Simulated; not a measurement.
# Formation energy and levels of the vacancy V_O in Al2O3 (R-3c)

Charge states of V_O in Al2O3 (R-3c), set against the band edges. Model: a cell of 80 host atoms with 1 O taken out.

Main program and level: unnamed code; place-levels on PBEsol runs: charge-transition levels and formation energies with image-charge correction and potential alignment at the atomic sites; PAW set soft_1.

## 1. Set-up

The cell holds 79 atoms: 32 Al and 47 O. Cell: a = 10.586 Å, b = 10.586 Å, c = 10.586 Å, α = 55.3°, β = 55.3°, γ = 55.3°. It derives from Al2O3 (space group R-3c). Nearest the centre at fractional (0.625, 0.278, 0.472): Al2 at 1.92 Å, Al41 at 1.92 Å, Al52 at 2.03 Å, Al53 at 2.03 Å, O79 at 2.60 Å, O16 at 2.60 Å, O57 at 2.70 Å, O18 at 2.70 Å.

Screening for the image-charge correction: ε∞ = (3.29, 3.29, 3.26), ε0 = (9.66, 9.66, 11.75), from a response run on this crystal (DFPT, PBEsol) at that run's own cell.

The relaxed host is scaled by +3.0 % along all axes; the dielectric constants are those of the unstrained host.

The cell's shortest repeat is 9.8 Å.

## 2. The runs of each charge state

A transition level is the Fermi level at which two charge states cost the same, so each charge needs its own total energy, at its own relaxed structure.

Each atom starts 0.05 Å or so off its site in a random direction: a symmetric start keeps its symmetry, and would miss off-centre moves and Jahn–Teller distortions. Forces are taken at one point at (¼, ¼, ¼). The cell holds 1 electron more than the neutral one, with a uniform background that keeps it neutral on the whole. The electron count is odd, so at least one spin is unpaired; this run locks the moment at 1 μB.

The sampling was tested on the host first: at the k-points planned (1x1x1 shifted 0.25 0.25 0.25) its energy lies 0.004 eV an atom from the dense-mesh value, under the bound of 0.02 eV set for this test; that bounds the host's error, not the defect's.

One state's input; the others differ in charge, spin, start and seed, and in occupations where the table says so.

qm1_M1.relax/input.yaml

```yaml
crystal:
  lattice:
    - [4.91650449, 2.83854519, 8.93550242]
    - [-4.91650449, 2.83854519, 8.93550242]
    - [0.0, -5.67709038, 8.93550242]
  atoms:
    - { symbol: Al, position: [0.3239766, 0.3239766, 0.3239766] }
    - { symbol: Al, position: [0.4260234, 0.4260234, 0.4260234] }
[... 8 atom lines left out ...]
    - { symbol: Al, position: [0.3239766, 0.3239766, 0.8239766] }
[... 4 atom lines left out ...]
    - { symbol: O, position: [0.47208415, 0.125, 0.77791585] }
[... 1 atom line left out ...]
    - { symbol: O, position: [0.375, 0.22208415, 0.52791585] }
[... 1 atom line left out ...]
    - { symbol: O, position: [0.27791585, 0.47208415, 0.625] }
[... 5 atom lines left out ...]
    - { symbol: O, position: [0.47208415, 0.625, 0.27791585] }
[... 14 atom lines left out ...]
    - { symbol: Al, position: [0.8239766, 0.3239766, 0.3239766] }
[... 2 atom lines left out ...]
    - { symbol: Al, position: [0.6760234, 0.1760234, 0.1760234] }
    - { symbol: O, position: [0.72208415, 0.02791585, 0.375] }
    - { symbol: O, position: [0.97208415, 0.125, 0.27791585] }
    - { symbol: O, position: [0.52791585, 0.375, 0.22208415] }
[... 1 atom line left out ...]
    - { symbol: O, position: [0.77791585, 0.47208415, 0.125] }
[... 2 atom lines left out ...]
    - { symbol: Al, position: [0.5739766, 0.0739766, 0.5739766] }
    - { symbol: Al, position: [0.6760234, 0.1760234, 0.6760234] }
[... 2 atom lines left out ...]
    - { symbol: O, position: [0.52791585, 0.375, 0.72208415] }
    - { symbol: O, position: [0.875, 0.22208415, 0.52791585] }
[... 3 atom lines left out ...]
    - { symbol: Al, position: [0.9260234, 0.9260234, 0.4260234] }
[... 2 atom lines left out ...]
    - { symbol: O, position: [0.72208415, 0.52791585, 0.375] }
[... 7 atom lines left out ...]
    - { symbol: Al, position: [0.5739766, 0.5739766, 0.5739766] }
[... 6 atom lines left out ...]
    - { symbol: O, position: [0.77791585, 0.97208415, 0.625] }
  host:
    repeats: [2, 2, 2]
    atoms:
      - { symbol: Al, position: [0.6479532, 0.6479532, 0.6479532] }
      - { symbol: Al, position: [0.8520468, 0.8520468, 0.8520468] }
      # ... 8 more atoms of the perfect host
total_charge: -1
basis:
  ecutwfc: 420
  xc_grid: 2
hamiltonian:
  xc: pbesol
  pseudopotentials: { kind: paw, paw: { folder: soft_1 }, xc_functional: pbe }
kpoints:
  mp_grid: { grid: [1, 1, 1], shift: [0.25, 0.25, 0.25] }
magnetization:
  spin_polarized: true
  initial_magnetization: 1
  spin_locking: { lock_magnetization: hard }
scf:
  occupations: { method: fixed }
  max_iter: 80
output:
  forces: true
  charged_corrections:
    epsilon: [3.29, 3.29, 3.26]
    static_epsilon: [9.66, 9.66, 11.75]
    defect_position: [0.625, 0.277916, 0.472084]
relax:
  f_tol: 0.02
  max_steps: 80
  random_displacement: { amplitude: 0.05, seed: 4192 }
checkpoint:
  write: "../qm1_M1.relax.run"
  compress: false
  write_wavefunctions: true
  write_every: 100000
```

Command:

```bash
> dft run input.yaml --threads 4 --pin off --max-ram 7536MiB --backend cpu --events-out ev --progress --plain --runs-dir out
```

The relaxed structure is kept and the sampling changed to a 2×2×2 shifted mesh.

The run of this state that the levels use, under PBEsol:

qm1_M1.point/input.yaml

```yaml
crystal:
  checkpoint: "../qm1_M1.relax.run"
  host: checkpoint
total_charge: -1
basis:
  ecutwfc: 420
  xc_grid: 2
hamiltonian:
  xc: pbesol
  pseudopotentials: { kind: paw, paw: { folder: soft_1 }, xc_functional: pbe }
kpoints:
  mp_grid: { grid: [2, 2, 2], shift: [0.5, 0.5, 0.5] }
magnetization:
  spin_polarized: true
  initial_magnetization: 1
  spin_locking: { lock_magnetization: hard }
scf:
  occupations: { method: fermi_dirac, width: 0.01 }
  max_iter: 80
output:
  forces: true
  eigenvalues: true
  charged_corrections:
    epsilon: [3.29, 3.29, 3.26]
    static_epsilon: [9.66, 9.66, 11.75]
    defect_position: [0.625, 0.277916, 0.472084]
  eigenstates: { localisation: true }
  populations: true
  efg: {}
checkpoint:
  read: "../qm1_M1.relax.run"
  write: "../qm1_M1.point.run"
  compress: false
  write_wavefunctions: false
  write_every: 100000
```

Relaxations under PBEsol at one point at (¼, ¼, ¼); times on 4 threads of Arm Neoverse V1, shared host:

| charge | moment (μB) | occupations | outcome | steps | largest displacement against the far atoms (Å) | time |
| --- | --- | --- | --- | --- | --- | --- |
| −1 | 1 | fixed | converged | 7 | 0.04 | 1.9 min |
| 0 | 0 | fixed | converged | 5 | 0.04 | 44 s |
| +1 | 1 | fixed | converged | 5 | 0.18 | 89 s |
| +2 | 0 | fixed | converged | 5 | 0.35 | 46 s |

Single points under PBEsol at a 2×2×2 shifted mesh; times on 4 threads of Arm Neoverse V1, shared host:

```csv
charge,moment (μB),occupations,outcome,time
−1,1,fermi-dirac,converged,2.6 min
0,0,fermi-dirac,converged,66 s
+1,1,fermi-dirac,converged,2.9 min
+2,0,fermi-dirac,converged,68 s
```

Distances (Å) from the ideal centre to the nearest atoms after relaxation with PBEsol:

```csv
charge,moment (μB),1.,2.,3.,4.,5.,6.
−1,1,Al 1.87,Al 1.88,Al 2.06,Al 2.06,O 2.58,O 2.58
0,0,Al 1.89,Al 1.90,Al 2.07,Al 2.07,O 2.59,O 2.59
+1,1,Al 2.10,Al 2.10,Al 2.16,Al 2.16,O 2.54,O 2.54
+2,0,Al 2.24,Al 2.24,Al 2.26,Al 2.27,O 2.49,O 2.49
```

## 3. place-levels, PBEsol

A charged cell interacts with its images and the background, and its potential has another zero than the host's. place-levels removes the first by a point-charge model, screened by the static dielectric constant since the ions have relaxed around the charge, and the second by comparing potentials at atoms far from the defect.

The host is a run of the defect-free crystal in the same cutoffs, grids and k-points, so that basis and sampling errors cancel in part in the differences. The host is run in a cell of 10 atoms on a matching mesh. Its band edges are searched through the zone by a band path, so the gap is smaller than, or equal to, that on the mesh. Chemical potentials are energies per atom of O (O2 molecule), run with the same functional and cutoff.

levels.point.yaml

```yaml
host:
  run: host.point.run
states: [qm1_M1.point.run, q0.point.run, qp1_M1.point.run, qp2.point.run]
geometry_from:
  qm1_M1.point.run: qm1_M1.relax.run
  q0.point.run: q0.relax.run
  qp1_M1.point.run: qp1_M1.relax.run
  qp2.point.run: qp2.relax.run
  host.point.run: host.relax.run
chemical_potentials:
  O:
    energy: -558.291301
    dataset: <sha256 of the dataset>
epsilon: [3.29, 3.29, 3.26]
static_epsilon: [9.66, 9.66, 11.75]
vertical:
  - { from: qm1_M1.point.run, to: qm1_M1.point_neutral.run }
  - { from: qp1_M1.point.run, to: qp1_M1.point_neutral.run }
  - { from: qp2.point.run, to: qp2.point_neutral.run }
```

Command:

```bash
> dft place-levels levels.point.yaml -- --threads 4 --pin off --max-ram 7536MiB
```

Numbers of over 12 decimals in the logs are rounded to 6 here.

Output:

```text
[... repeated set-up lines and file paths are left out, and long positions are rounded to six places ...]
(+2/+1) 2.605 eV above the valence edge, 2.364 eV under the conduction edge
(+1/0) 2.990 eV above the valence edge, 1.979 eV under the conduction edge
(0/-1) 4.974 eV above the valence edge (+6.036 eV without the band-filling correction), in the conduction band
formation energy of charge +2: +1.341 eV with the Fermi level at the valence edge
formation energy of charge +1: +3.946 eV with the Fermi level at the valence edge
formation energy of charge 0: +6.936 eV with the Fermi level at the valence edge
formation energy of charge -1: +11.910 eV with the Fermi level at the valence edge
vertical -1 to 0: no energy, since no alignment is typed
  the change from vertical[0].from (qm1_M1.point.run) to vertical[0].to (qm1_M1.point_neutral.run): by its potential at epsilon [3.29, 3.29, 3.26] it stands at 0.626 0.274 0.476, with an rms radius of about 4.8 Å (3.0 2.7 2.7 Å across the planes of the cell's [...]
vertical +1 to 0: no energy, since no alignment is typed
  the change from vertical[1].from (qp1_M1.point.run) to vertical[1].to (qp1_M1.point_neutral.run): by its potential at epsilon [3.29, 3.29, 3.26] it stands at 0.625 0.280 0.470, with an rms radius of about 2.0 Å (1.2 1.1 1.1 Å across the planes of the cell's [...]
vertical +2 to 0: no energy, since no alignment is typed
  the change from vertical[2].from (qp2.point.run) to vertical[2].to (qp2.point_neutral.run): by its potential at epsilon [3.29, 3.29, 3.26] it stands at 0.625 0.282 0.468, with an rms radius of about 2.4 Å (1.4 1.4 1.4 Å across the planes of the cell's [...]
  edges by pbesol, gap 4.969 eV; the host is sampled to repeats of 19.67 Å
  the defect's cells are sampled to repeats of 19.67 Å, like sampling
  charge +2: -43280.5331 eV with its correction of +0.551 eV, at epsilon [9.66, 9.66, 11.75], aligned at sites: -0.1690 eV, mean over 29 atomic sites at or beyond 4.92 Å from the host's site at [0.6250, 0.2775, 0.4725] by the defect at [0.6250, 0.2779, [...]
  charge +1: -43271.5079 eV with its correction of +0.079 eV, at epsilon [9.66, 9.66, 11.75], aligned at sites: -0.1433 eV, mean over 29 atomic sites at or beyond 4.92 Å from the host's site at [0.6250, 0.2775, 0.4725] by the defect at [0.6250, 0.2779, [...]
  charge 0: +0.000 eV for its dipole among its images, +0.000 omitted
  charge -1: -43249.6412 eV with its correction of +0.277 eV, at epsilon [9.66, 9.66, 11.75], aligned at sites: -0.0553 eV, mean over 29 atomic sites at or beyond 4.92 Å from the host's site at [0.6250, 0.2775, 0.4725] by the defect at [0.6250, 0.2779, [...]
  of states[3] (qp2.point.run): it parts from the run at its places by a charge that spreads by about 1.4 Å along one vector (1.4 Å or more is wide), by its potential at epsilon [3.29, 3.29, 3.26], taken for that of held ions (one typed too small widens it), [...]
  of states[0] (qm1_M1.point.run): it parts from the run at its places by a charge that spreads by about 3 Å along one vector (1.4 Å or more is wide), by its potential at epsilon [3.29, 3.29, 3.26], taken for that of held ions (one typed too small widens it), [...]
  of vertical[0].from (qm1_M1.point.run): its moments are held at its close (magnetization.spin_locking), by a field of 0.253 eV a Bohr magneton, and its energy and levels are of the state that this holds: a run that lets them go can end lower; [...]
  of vertical[2].from (qp2.point.run): its displacements don't fall off away from the defect: farther atoms stand 0.016 Å off the host's places. [...]
  of vertical[2].to (qp2.point_neutral.run): its displacements don't fall off away from the defect: farther atoms stand 0.016 Å off the host's places. [...]
```

It took 0.52 s on 4 threads of Arm Neoverse V1, shared host.

Levels between the charges placed, in eV above the valence top:

|  | gap (eV) | (+2/+1) | (+1/0) | (0/−1) |
| --- | --- | --- | --- | --- |
| PBEsol | 4.97 | 2.60 | 2.99 | 4.97 |

Corrections by state:

```csv
charge,moment (μB),image terms and alignment (eV),band filling (eV),ε used,"over the lowest of its charge, as the program ranks them, band filling apart (eV)"
+2,0.0,0.551,-,"principal values (9.66, 9.66, 11.75)",0.000
+1,1.0,0.079,-,"principal values (9.66, 9.66, 11.75)",0.000
0,0.0,0.000,-,-,0.000
−1,1.0,0.277,-1.062,"principal values (9.66, 9.66, 11.75)",0.000
```

The charged structures listed were also run neutral, and place-levels reads from each pair, by the potential or the spins, how wide the charge is by which they differ; that can be the carrier of either run.

```
charge  rms radius (Å)  spread where it is widest against the cell (Å)  wide from (Å)  reading
    +2             2.4                                            1.43           1.41     wide
    +1             2.0                                            1.18           1.41   narrow
    −1             4.8                                            3.05           1.41     wide
```

The neutral runs of these pairs need not share the spin of the lowest neutral state, and very wide values only mean spread over the cell.

From the program's caveats on the states, each cut to its opening words:

- charge +2: it parts from the run at its places by a charge that spreads by about 1.4 Å along one vector (1.4 Å or more is wide), by its potential at epsilon [3.29, 3.29, [...]
- charge +2: its alignment with the host at atomic sites is doubtful: the mean over the far sites moves by +0.0544 eV from their farther parts to their nearer, more than [...]
- charge +2: its displacements don't fall off away from the defect: farther atoms stand 0.016 Å off the host's places
- charge −1 (1 μB): it parts from the run at its places by a charge that spreads by about 3 Å along one vector (1.4 Å or more is wide), by its potential at epsilon [3.29, 3.29, [...]
- charge −1 (1 μB): a band-filling correction moves a carrier to the host's band edge, which changes its energy by -1.062 eV
- charge −1 (1 μB): the host's ions (past the first shell or, of a walk that freed a part, those that it held) aren't shown at rest: they stand up to 0.021 Å off their sites, 0.02 [...]
- charge −1 (1 μB): its moments are held at its close (magnetization.spin_locking), by a field of 0.253 eV a Bohr magneton, and its energy and levels are of the state that this [...]

The host's formation energy from the elements is -3.045 eV per atom at this strain; it sets how far the chemical potentials can move.

Limit set by the element alone; other compounds of these elements are not counted. Chemical potentials from the elements' reference states: Al 0.00 eV, O -5.07 eV. Formation energy by charge state (Al-rich; gap 4.97 eV):

| charge | at valence top (eV) | at conduction bottom (eV) | correction included (eV) |
| --- | --- | --- | --- |
| +2 | -3.73 | 6.20 | 0.55 |
| +1 | -1.13 | 3.84 | 0.08 |
| 0 | 1.86 | 1.86 | 0.00 |
| −1 | 6.83 | 1.87 | -0.78 |

(Fermi level (eV), lowest formation energy (eV)): (0.00, -3.73), (0.45, -2.83), (0.90, -1.93), (1.35, -1.03), (1.81, -0.12), (2.26, 0.78), (2.71, 1.58), (3.16, 1.86), (3.61, 1.86), (4.07, 1.86), (4.52, 1.86), (4.97, 1.86)

Limit set by the element alone; other compounds of these elements are not counted. Chemical potentials from the elements' reference states: O 0.00 eV, Al -7.61 eV. Formation energy by charge state (O-rich; gap 4.97 eV):

```
charge  at valence top (eV)  at conduction bottom (eV)  correction included (eV)
    +2                 1.34                      11.28                      0.55
    +1                 3.95                       8.92                      0.08
     0                 6.94                       6.94                      0.00
    −1                11.91                       6.94                     -0.78
```

```
Fermi level (eV)  lowest formation energy (eV)
            0.00                          1.34
            0.45                          2.24
            0.90                          3.15
            1.35                          4.05
            1.81                          4.95
            2.26                          5.85
            2.71                          6.66
            3.16                          6.94
            3.61                          6.94
            4.07                          6.94
            4.52                          6.94
            4.97                          6.94
```

## 4. Effect of the sampling

The relaxations' own energies give the levels at their sampling, for comparison.

levels.relax_mesh.yaml

```yaml
host:
  run: host.relax.run
states: [qm1_M1.relax.run, q0.relax.run, qp1_M1.relax.run, qp2.relax.run]
chemical_potentials:
  O:
    energy: -558.291301
    dataset: <sha256 of the dataset>
```

Command:

```bash
> dft place-levels levels.relax_mesh.yaml -- --threads 4 --pin off --max-ram 7536MiB
```

Output:

```text
(+2/+1) 2.516 eV above the valence edge, 2.449 eV under the conduction edge
(+1/0) 2.906 eV above the valence edge, 2.060 eV under the conduction edge
[...]
formation energy of charge +2: +1.359 eV with the Fermi level at the valence edge
formation energy of charge +1: +3.875 eV with the Fermi level at the valence edge
formation energy of charge 0: +6.781 eV with the Fermi level at the valence edge
formation energy of charge -1: +11.770 eV with the Fermi level at the valence edge
  edges by pbesol, gap 4.966 eV; the host is sampled to repeats of 9.83 Å
[... the lines on each state left out ...]
```

The job ended after 0.16 s (4 threads).

Levels between neighbouring charges, in eV above the valence top:

|  | gap (eV) | (+2/+1) | (+1/0) | (0/−1) |
| --- | --- | --- | --- | --- |
| one point at (¼, ¼, ¼) | 4.97 | 2.52 | 2.91 | 4.99 |
| a 2×2×2 shifted mesh | 4.97 | 2.60 | 2.99 | 4.97 |

Going from one point at (¼, ¼, ¼) to a 2×2×2 shifted mesh moves the levels that carry no band-filling term by up to 0.09 eV and formation energies against the elements by up to 0.16 eV; band-filling terms, which differ between samplings, are in these energies.

## 5. What came out

| Property | Result |
| --- | --- |
| gap of the host | 4.97 eV (PBEsol) |
| level (plus 2/plus 1) | 2.60 eV above the valence top |
| level (plus 1/0) | 2.99 eV above the valence top |
| level (0/minus 1) | 4.97 eV above the valence top, at the conduction bottom (6.04 eV above the valence top without the band-filling term) |
| lowest of the charges placed, just above the valence top (0.02 eV) | +2 |
| lowest of the charges placed, just below the conduction bottom (0.02 eV) | 0 |
| lowest formation energy at mid-gap of the charges run, Al-rich | 1.24 eV |
| lowest formation energy at mid-gap of the charges run, O-rich | 6.31 eV |

Of the charges placed (−1, 0, +1 and +2), the lowest changes at 2.60 eV (+2/+1) and 2.99 eV (+1/0) above the valence top, in a gap of 4.97 eV. Charges above +2 were not placed, so these runs say nothing of levels that involve them. States placed: +2 at 0 μB; +1 at 1 μB; 0 at 0 μB; −1 at 1 μB. Other spin states or structures, where not listed, weren't placed. The program finds carriers beyond a band edge of the host and adds a band-filling term at charge −1 (-1.06 eV); steps to such a charge show no bound level, and a defect level inside a band would be read the same way. Going from one point at (¼, ¼, ¼) to a 2×2×2 shifted mesh moves the levels that carry no band-filling term by up to 0.09 eV and formation energies against the elements by up to 0.16 eV; band-filling terms, which differ between samplings, are in these energies. The program doubts the alignment of potentials for at least one state, a sign that the cell is small. What this leaves open: PBEsol makes the gap too small and tends to spread out bound carriers; where a gas molecule sets a chemical potential or the host's formation energy, its binding is uncorrected; force components of up to 0.31 eV/Å remain in a run at the final settings.

[Logs are printed without paths, hosts, clocks, repeated set-up lines and the standing remarks that a program may print on its own settings, such as how far it seeks lower states.]

[Hosts, paths, dates, database ids (printed as entryN), source tags and the programs' standing remarks are cut or masked in the printed files.]

[Where a table of states has a column of steps, it counts the stored structures, which are thinned; the runs took as many ionic steps or more.]

[A defect's name tells the site on which it was built; relaxed atoms can leave that site.]

[For some hosts the program warned that the k-mesh of the response run may be too coarse for force constants and the static dielectric constant; such warnings are not shown here.]
